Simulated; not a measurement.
## CdO (Monteponite): what the settings do to the optical spectrum

How far do the settings move the optical read-outs of CdO (Monteponite)?

Calculated with an electronic-structure code; DFT, PBE, plane-wave PAW, default files, scalar-relativistic, independent-particle optical response without local fields.

**1. Starting point**

It takes space group Fm-3m (No. 225, cubic). The conventional cell has a = 4.699 Å, b = 4.699 Å, c = 4.699 Å, α = 90.00°, β = 90.00°, γ = 90.00°. Cd has 6 O at 2.35 Å nearest. Nearest to O lie 6 Cd at 2.35 Å. Farther neighbours and most contacts between anions are not listed.

**2. Spectrum**

With the density converged, the vertical transitions are summed over the zone.

input.yaml reads:

```yaml
crystal:
  lattice:
    - [0.0, 2.3495, 2.3495]
    - [2.3495, 0.0, 2.3495]
    - [2.3495, 2.3495, 0.0]
  atoms:
    - { symbol: Cd, position: [0.0, 0.0, 0.0] }
    - { symbol: O, position: [0.5, 0.5, 0.5] }
kpoints:
  mp_grid: { grid: [11, 11, 11] }
scf:
  occupations: { method: fermi_dirac, width: 0.05 }
hamiltonian:
  xc: pbe
  pseudopotentials: { kind: paw }
output:
  optics:
    e_range: [0, 22]
    de: 0.05
    sigma: 0.15
    drude_damping: 0.1
    nscf_kmesh: { grid: [18, 18, 18] }
    bands: { spectra_wanted_up_to: 22 }
```

On the command line:

```sh
$ dft run input.yaml --threads 4 --pin off --max-ram 8192MiB --backend cpu --events-out ev --progress --plain --runs-dir out
```

Numbers of over 12 decimals in the logs are rounded to 6 here.

The program printed:

```text
[...]
Crystal: 2 atoms, lattice volume = 25.939 Å³
Basis set: ecut = 420 eV, 531 PW (Γ)
Bands: 17, of which v1, the nominal top of the filled ones, is band 13 counted from 1 (12 counted from 0)
[...]
Space group: Fm-3m (ITA 225), of the structure as read, at distance tolerance 3.0e-5 Å
k-points: 56 of 1331
[...]
preconditioner: auto → none  [insulator: Δε(μ)=0.516 eV  Ē_g=15.448 eV  σ=0.050 eV  W_gap=0.98  n_scr=14 (ndim 8)  ℏωp=30.9 eV  f_vac=0.000  D(μ)=0.03/eV (n_scr^D=0)  ε∞_Penn≈5.0]
[...]
SCF 1 converged in 7 iterations: F = -8821.419975 eV  dr2 = 5.65e-14
[...]
SCF converged after 7 iterations
Free energy (F): -8821.419975 eV
[...]
Fermi energy:    12.868956 eV
[...]
(head of the table of spectra)
# intraband_term = drude
# n_periodic_directions = 3
# eps1_interband_at_0(xx yy zz xy xz yz) = 7.750214 7.750214 7.750214 0.000000 -0.000000 -0.000000
# eps1_interband_at_0_completed(xx yy zz) = 7.861208 7.861208 7.861208
# k_sum = mesh_cells
# eps2_relative_error = 0.0002
# drude_weight_relative_error = 0.0047
# eps1_interband_at_0_relative_error = 0.0037
# f_sum_interband_n_eff(xx yy zz) = 14.468885 14.468885 14.468885
# f_sum_interband_n_eff_momentum_only(xx yy zz) = 9.000252 9.000252 9.000252
# fermi_ev = 12.825416
# fermi_mp_grid = 18 18 18
# fermi_mp_shift = 0 0 0
# occupation_method = fermi_dirac
# smearing_width_ev = 5e-2
# drude_damping_ev = 1e-1
# drude_plasma_energy_squared_ev2(xx yy zz xy xz yz) = 0.896631 0.896631 0.896631 0.000000 -0.000000 0.000000
# drude_plasma_energy_ev(xx yy zz) = 0.946906 0.946906 0.946906
# f_sum_intraband_n_eff(xx yy zz) = 0.016868 0.016868 0.016868
# f_sum_n_eff(xx yy zz) = 14.485752 14.485752 14.485752 of n_electrons = 26.000000
```

The job ended after 26 s (4 threads of Arm Neoverse V1, shared host; peak memory 1.1 GiB).

Numbers from this step:

| Quantity | Value |
| --- | --- |
| main peak of the optical conductivity above 1 eV, first axis | 11.62 eV |
| Drude plasma energy, first axis | 0.9469 eV |
| bands summed | 31 |
| spectra valid up to | 37.24 eV |
| program's estimate of the k-sum error in Im epsilon | 0.02 % |
| electrons in the f-sum | 14.49 |

Table of Im ε, any direction by photon energy; read off at these points:

| photon energy (eV) | Im ε, any direction |
| --- | --- |
| 0.50 | 0.735 |
| 1.00 | 0.0935 |
| 1.50 | 1.37 |
| 2.00 | 2.68 |
| 2.50 | 3.18 |
| 3.00 | 3.56 |
| 3.50 | 3.81 |
| 4.00 | 4.04 |
| 4.50 | 4.86 |
| 5.00 | 3.85 |
| 5.50 | 3.13 |
| 6.00 | 3.05 |
| 6.40 | 6.61 |
| 6.50 | 6.38 |
| 7.00 | 3.63 |
| 7.50 | 2.53 |
| 8.00 | 3.30 |
| 8.35 | 4.30 |
| 8.50 | 4.21 |
| 9.00 | 3.46 |
| 9.50 | 2.11 |
| 10.00 | 1.88 |
| 10.50 | 2.96 |
| 11.00 | 2.64 |
| 11.50 | 4.75 |
| 11.60 | 5.27 |
| 12.00 | 4.00 |
| 12.50 | 3.17 |
| 13.00 | 4.07 |
| 13.50 | 2.33 |
| 14.00 | 1.75 |
| 14.50 | 2.04 |
| 15.00 | 1.56 |
| 15.50 | 1.18 |
| 16.00 | 1.20 |
| 16.50 | 1.18 |
| 17.00 | 1.02 |
| 17.50 | 0.923 |
| 18.00 | 0.953 |
| 18.50 | 1.56 |
| 19.00 | 1.35 |
| 19.50 | 0.970 |
| 20.00 | 0.689 |
| 20.50 | 0.571 |
| 21.00 | 0.512 |
| 21.50 | 0.540 |
| 22.00 | 0.498 |

The most distinct maxima of the Im ε, any direction lie at 4.50, 6.40, 8.35, 11.60 and 12.95 eV, the highest at 6.4 eV.

**3. Sum at the mesh points, 17×17×17**

Without k·p interpolation the sum runs over the mesh points alone, as most programs do it; it is cheaper and noisier.

input.yaml, as its differences from that of step 2:

```diff
@@ -21,3 +21,4 @@
     drude_damping: 0.1
-    nscf_kmesh: { grid: [18, 18, 18] }
+    nscf_kmesh: { grid: [17, 17, 17] }
+    kdotp_interpolation: "off"
     bands: { spectra_wanted_up_to: 22 }
```

The program printed:

```text
[...]
Crystal: 2 atoms, lattice volume = 25.939 Å³
Basis set: ecut = 420 eV, 531 PW (Γ)
Bands: 17, of which v1, the nominal top of the filled ones, is band 13 counted from 1 (12 counted from 0)
[...]
k-points: 56 of 1331
[...]
SCF 1 converged in 7 iterations: F = -8821.419975 eV  dr2 = 5.65e-14
[...]
SCF converged after 7 iterations
Free energy (F): -8821.419975 eV
[...]
Fermi energy:    12.868956 eV
[...]
(head of the table of spectra)
# intraband_term = drude
# n_periodic_directions = 3
[...]
# eps1_interband_at_0_completed(xx yy zz) = 8.141477 8.141477 8.141477
# k_sum = mesh_points (output.optics.kdotp_interpolation: off)
# f_sum_interband_n_eff(xx yy zz) = 14.468968 14.468968 14.468968
# f_sum_interband_n_eff_momentum_only(xx yy zz) = 9.000457 9.000457 9.000457
# fermi_ev = 12.820084
# fermi_mp_grid = 17 17 17
# fermi_mp_shift = 0 0 0
# occupation_method = fermi_dirac
# smearing_width_ev = 5e-2
# intraband_participation_number = 17.099657 of 4913 mesh points
# intraband_mesh_spread = 3.889058
# drude_damping_ev = 1e-1
[...]
# drude_plasma_energy_ev(xx yy zz) = 1.193219 1.193219 1.193219
# intraband_mesh_error_estimate(xx yy zz lowest highest) = +0.100865 +0.100865 +0.100865 +0.100865 +0.100865
# f_sum_intraband_n_eff(xx yy zz) = 0.026784 0.026784 0.026784
# f_sum_n_eff(xx yy zz) = 14.495830 14.495830 14.495830 of n_electrons = 26.000000
```

Wall time 7.8 s (4 threads); peak memory 0.43 GiB; 27 s of CPU time.

Read-outs, printed or worked out from the files:

- Drude plasma energy, first axis: 1.193 eV
- spectra valid up to: 37.45 eV
- electrons in the f-sum: 14.50

The sum runs over mesh points 0.14 Å⁻¹ apart with no interpolation, so peaks are partly noise of the mesh, and the Drude plasma energy, a sum over the Fermi surface, isn't converged.

The Im ε has structure finer than the step of the table below, so its rows give means over 1 eV, whole bins alone (the curve runs from 0.3 to 22 eV). Peaks (eV: height): base run 4.5: 4.86, 6.4: 6.61, 8.3: 4.30, 11.6: 5.27, 12.9: 4.10; sum at the mesh points, 17×17×17 2.1: 3.93, 2.6: 4.39, 4.4: 5.41, 6.5: 6.80, 8.9: 4.23, 11.6: 5.36, 13.0: 3.94.

The runs together. Table of Im ε by photon energy; means over each step:

| photon energy (eV) | base run | sum at the mesh points, 17×17×17 |
| --- | --- | --- |
| 1 | 0.333 | 0.465 |
| 2 | 2.58 | 2.40 |
| 3 | 3.54 | 3.66 |
| 4 | 4.16 | 4.20 |
| 5 | 3.92 | 3.87 |
| 6 | 3.99 | 3.95 |
| 7 | 3.91 | 3.93 |
| 8 | 3.40 | 3.40 |
| 9 | 3.30 | 3.29 |
| 10 | 2.11 | 2.14 |
| 11 | 2.97 | 2.95 |
| 12 | 4.14 | 4.15 |
| 13 | 3.31 | 3.29 |
| 14 | 1.87 | 1.88 |
| 15 | 1.56 | 1.56 |
| 16 | 1.18 | 1.16 |
| 17 | 1.03 | 1.06 |
| 18 | 1.11 | 1.10 |
| 19 | 1.32 | 1.31 |
| 20 | 0.718 | 0.718 |
| 21 | 0.531 | 0.534 |

The Drude plasma energy along the first axis goes from 0.947 to 1.19 eV, in 30 % of the base run's time.

**4. Norm-conserving files**

The geometry of step 2 again, with the potentials and the cutoff changed.

Another family of potentials for the same physics.

This step: DFT, PBE, plane waves, norm-conserving files, scalar-relativistic, independent-particle optical response without local fields.

input.yaml, the sections that differ from step 3:

```yaml
hamiltonian:
  xc: pbe
  pseudopotentials: { kind: nc }
output:
  optics:
    e_range: [0, 22]
    de: 0.05
    sigma: 0.15
    drude_damping: 0.1
    nscf_kmesh: { grid: [18, 18, 18] }
    bands: { spectra_wanted_up_to: 22 }
# crystal, kpoints, scf: as in step 3
```

The cutoff isn't typed and follows the default for these files.

The program printed:

```text
[...]
Crystal: 2 atoms, lattice volume = 25.939 Å³
Basis set: ecut = 1240 eV, 2637 PW (Γ)
Bands: 17, of which v1, the nominal top of the filled ones, is band 13 counted from 1 (12 counted from 0)
[...]
k-points: 56 of 1331
[...]
SCF 1 converged in 8 iterations: F = -5230.984134 eV  dr2 = 1.02e-9
[...]
SCF converged after 8 iterations
Free energy (F): -5230.984134 eV
[...]
Fermi energy:    12.987906 eV
[...]
(head of the table of spectra)
# intraband_term = drude
# n_periodic_directions = 3
[...]
# eps1_interband_at_0_completed(xx yy zz) = 7.821677 7.821677 7.821677
# k_sum = mesh_cells
# eps2_relative_error = 0.0003
# drude_weight_relative_error = 0.0071
# eps1_interband_at_0_relative_error = 0.0037
# f_sum_interband_n_eff(xx yy zz) = 14.918952 14.918952 14.918952
# f_sum_interband_n_eff_momentum_only(xx yy zz) = 17.446980 17.446980 17.446980
# fermi_ev = 12.945488
# fermi_mp_grid = 18 18 18
# fermi_mp_shift = 0 0 0
# occupation_method = fermi_dirac
# smearing_width_ev = 5e-2
# drude_damping_ev = 1e-1
[...]
# drude_plasma_energy_ev(xx yy zz) = 0.937776 0.937776 0.937776
# f_sum_intraband_n_eff(xx yy zz) = 0.016544 0.016544 0.016544
# f_sum_n_eff(xx yy zz) = 14.935496 14.935496 14.935496 of n_electrons = 26.000000
```

The job ended after 40 s (4 threads; peak memory 2.4 GiB).

Numbers from this step:

| Property | Result |
| --- | --- |
| Drude plasma energy, first axis | 0.9378 eV |
| bands summed | 32 |
| spectra valid up to | 38.21 eV |
| program's estimate of the k-sum error in Im epsilon | 0.03 % |
| electrons in the f-sum | 14.94 |

The Im ε has structure finer than the step of the table below, so its rows give means over 1 eV, whole bins alone (the curve runs from 0.3 to 22 eV). Peaks (eV: height): base run 4.5: 4.86, 6.4: 6.61, 8.3: 4.30, 11.6: 5.27, 12.9: 4.10; norm-conserving files 4.5: 4.84, 6.4: 6.60, 8.3: 4.30, 11.6: 5.27, 13.0: 4.08.

The runs together. Table of Im ε by photon energy; means over each step:

| photon energy (eV) | base run | norm-conserving files |
| --- | --- | --- |
| 1 | 0.333 | 0.329 |
| 2 | 2.58 | 2.57 |
| 3 | 3.54 | 3.52 |
| 4 | 4.16 | 4.14 |
| 5 | 3.92 | 3.92 |
| 6 | 3.99 | 3.99 |
| 7 | 3.91 | 3.90 |
| 8 | 3.40 | 3.40 |
| 9 | 3.30 | 3.29 |
| 10 | 2.11 | 2.11 |
| 11 | 2.97 | 2.96 |
| 12 | 4.14 | 4.14 |
| 13 | 3.31 | 3.31 |
| 14 | 1.87 | 1.87 |
| 15 | 1.56 | 1.57 |
| 16 | 1.18 | 1.17 |
| 17 | 1.03 | 1.03 |
| 18 | 1.11 | 1.09 |
| 19 | 1.32 | 1.33 |
| 20 | 0.718 | 0.721 |
| 21 | 0.531 | 0.530 |

The conductivity's main peak above 1 eV stays at 11.6 eV and the Drude plasma energy along the first axis goes from 0.947 to 0.938 eV, at 1.5 times the base run's time.

**5. All-electron LAPW**

The same functional with all electrons and no frozen core.

This step: DFT, PBE, all-electron LAPW, scalar-relativistic, independent-particle optical response without local fields.

input.yaml, as its differences from that of step 4:

```diff
@@ -14,3 +14,3 @@
   xc: pbe
-  pseudopotentials: { kind: nc }
+  pseudopotentials: { kind: all_electron, lapw: {} }
 output:
```

The program printed:

```text
[...]
Crystal: 2 atoms, lattice volume = 25.939 Å³
Basis set: ecut = 354.093646 eV, 387 PW (Γ), exchange–correlation at level 2
Bands: 23, of which v1, the nominal top of the filled ones, is band 19 counted from 1 (18 counted from 0)
[...]
k-points: 56 of 1331
[...]
SCF 1 converged in 10 iterations: F = -154283.356455 eV  dr2 = 1.77e-14
[...]
SCF converged after 10 iterations
Free energy (F): -154283.356455 eV
[...]
Fermi energy:    13.846103 eV
[...]
(head of the table of spectra)
# intraband_term = drude
# n_periodic_directions = 3
[...]
# f_sum_interband_n_eff(xx yy zz) = 17.842748 17.842748 17.842748
# fermi_ev = 13.794761
# fermi_mp_grid = 18 18 18
# fermi_mp_shift = 0 0 0
# occupation_method = fermi_dirac
# smearing_width_ev = 5e-2
# intraband_participation_number = 15.914229 of 5832 mesh points
# intraband_mesh_spread = 1.531308
# drude_damping_ev = 1e-1
[...]
# drude_plasma_energy_ev(xx yy zz) = 1.131179 1.131179 1.131179
[...]
# f_sum_intraband_n_eff(xx yy zz) = 0.024072 0.024072 0.024072
# f_sum_n_eff(xx yy zz) = 17.866892 17.866892 17.866892 of n_electrons = 38.000000
# n_bands = 44
# n_bands_set_by = photon_energy
# valid_up_to_ev = 48.191122
```

Wall time 31 s (4 threads); peak memory 0.55 GiB.

Numbers from this step:

```
Drude plasma energy, first axis : 1.131 eV
bands summed                    : 44
spectra valid up to             : 48.19 eV
electrons in the f-sum          : 17.87
```

The sum runs over mesh points 0.13 Å⁻¹ apart with no interpolation, so peaks are partly noise of the mesh, and the Drude plasma energy, a sum over the Fermi surface, isn't converged.

The Im ε has structure finer than the step of the table below, so its rows give means over 0.5 eV, whole bins alone (the curve runs from 0.3 to 22 eV). Peaks (eV: height): base run 4.50: 4.86, 6.40: 6.61, 8.35: 4.30, 11.60: 5.27, 12.95: 4.10; all-electron LAPW 2.55: 4.18, 4.20: 4.88, 4.65: 5.49, 5.15: 4.17, 6.40: 6.71, 8.30: 4.79, 11.60: 5.51.

The runs together. Im ε against photon energy; means over each step:

| photon energy (eV) | base run | all-electron LAPW |
| --- | --- | --- |
| 1.0 | 0.123 | 0.184 |
| 1.5 | 1.31 | 1.09 |
| 2.0 | 2.67 | 2.85 |
| 2.5 | 3.17 | 3.16 |
| 3.0 | 3.56 | 3.45 |
| 3.5 | 3.81 | 3.79 |
| 4.0 | 4.07 | 4.16 |
| 4.5 | 4.66 | 4.66 |
| 5.0 | 3.87 | 3.78 |
| 5.5 | 3.15 | 3.21 |
| 6.0 | 3.35 | 3.26 |
| 6.5 | 5.90 | 6.03 |
| 7.0 | 3.69 | 3.60 |
| 7.5 | 2.63 | 2.73 |
| 8.0 | 3.37 | 3.19 |
| 8.5 | 4.16 | 4.22 |
| 9.0 | 3.40 | 3.37 |
| 9.5 | 2.17 | 2.23 |
| 10.0 | 1.93 | 1.87 |
| 10.5 | 2.82 | 2.84 |
| 11.0 | 2.69 | 2.60 |
| 11.5 | 4.28 | 4.41 |
| 12.0 | 4.07 | 3.99 |
| 12.5 | 3.26 | 3.31 |
| 13.0 | 3.69 | 3.67 |
| 13.5 | 2.36 | 2.34 |
| 14.0 | 1.77 | 1.78 |
| 14.5 | 1.91 | 1.90 |
| 15.0 | 1.53 | 1.54 |
| 15.5 | 1.20 | 1.20 |
| 16.0 | 1.18 | 1.20 |
| 16.5 | 1.17 | 1.13 |
| 17.0 | 1.02 | 1.03 |
| 17.5 | 0.922 | 0.900 |
| 18.0 | 1.01 | 1.05 |
| 18.5 | 1.51 | 1.48 |
| 19.0 | 1.35 | 1.35 |
| 19.5 | 0.977 | 0.988 |
| 20.0 | 0.697 | 0.682 |
| 20.5 | 0.573 | 0.574 |
| 21.0 | 0.519 | 0.519 |
| 21.5 | 0.535 | 0.541 |

The Drude plasma energy along the first axis goes from 0.947 to 1.13 eV, at about the same cost. Part of this change is the error of a sum at mesh points without interpolation, not the method.

**6. Runs side by side**

Times are for 4 threads of Arm Neoverse V1, shared host. Results by setting:

| no. | run | Drude plasma energy, first axis (eV) | time | memory (GiB) |
| --- | --- | --- | --- | --- |
| 1 | spectrum | 0.9469 | 26 s | 1.1 |
| 2 | sum at the mesh points, 17×17×17 (k not converged) | 1.193 | 7.8 s | 0.43 |
| 3 | norm-conserving files | 0.9378 | 40 s | 2.4 |
| 4 | all-electron LAPW (k not converged) | 1.131 | 31 s | 0.55 |

**7. What came out**

```json
{"main peak of the optical conductivity above 1 eV, first axis": "11.6 eV", "Drude plasma energy, first axis": "0.947 eV"}
```

What this shows: The Drude plasma energy along the first axis moves most in “sum at the mesh points, 17×17×17” (+26 %) and “all-electron LAPW” (+19 %, partly through the sum over k). It changes by under 1 % in “norm-conserving files”. Along x the bare Drude plasma energy is 0.9 eV; Re ε first rises through zero at 0.36 eV, far lower, because interband transitions screen the carriers. Across the runs of step 6 the Drude plasma energy, first axis runs from 0.938 eV (norm-conserving files) to 1.19 eV (sum at the mesh points, 17×17×17 (k not converged)), while the wall time spans a factor of 5.1. In the base run ε includes the program's bounded estimate of what the bands above those summed add. The carriers' damping of 0.1 eV is typed, not computed; at 0.8 eV the carriers give 96 % of Im ε along the first axis; the rest comes from the sum over bands, which at low energy also holds close bands and the noise of the mesh. The Fermi-Dirac width of 0.05 eV acts as an electron temperature of 580 K in the carriers' term.

[Logs are printed without paths, hosts, clocks, repeated set-up lines and the standing remarks that a program may print on its own settings, such as how far it seeks lower states.]

[Hosts, paths, dates, database ids (printed as entryN), source tags and the programs' standing remarks are cut or masked in the printed files.]
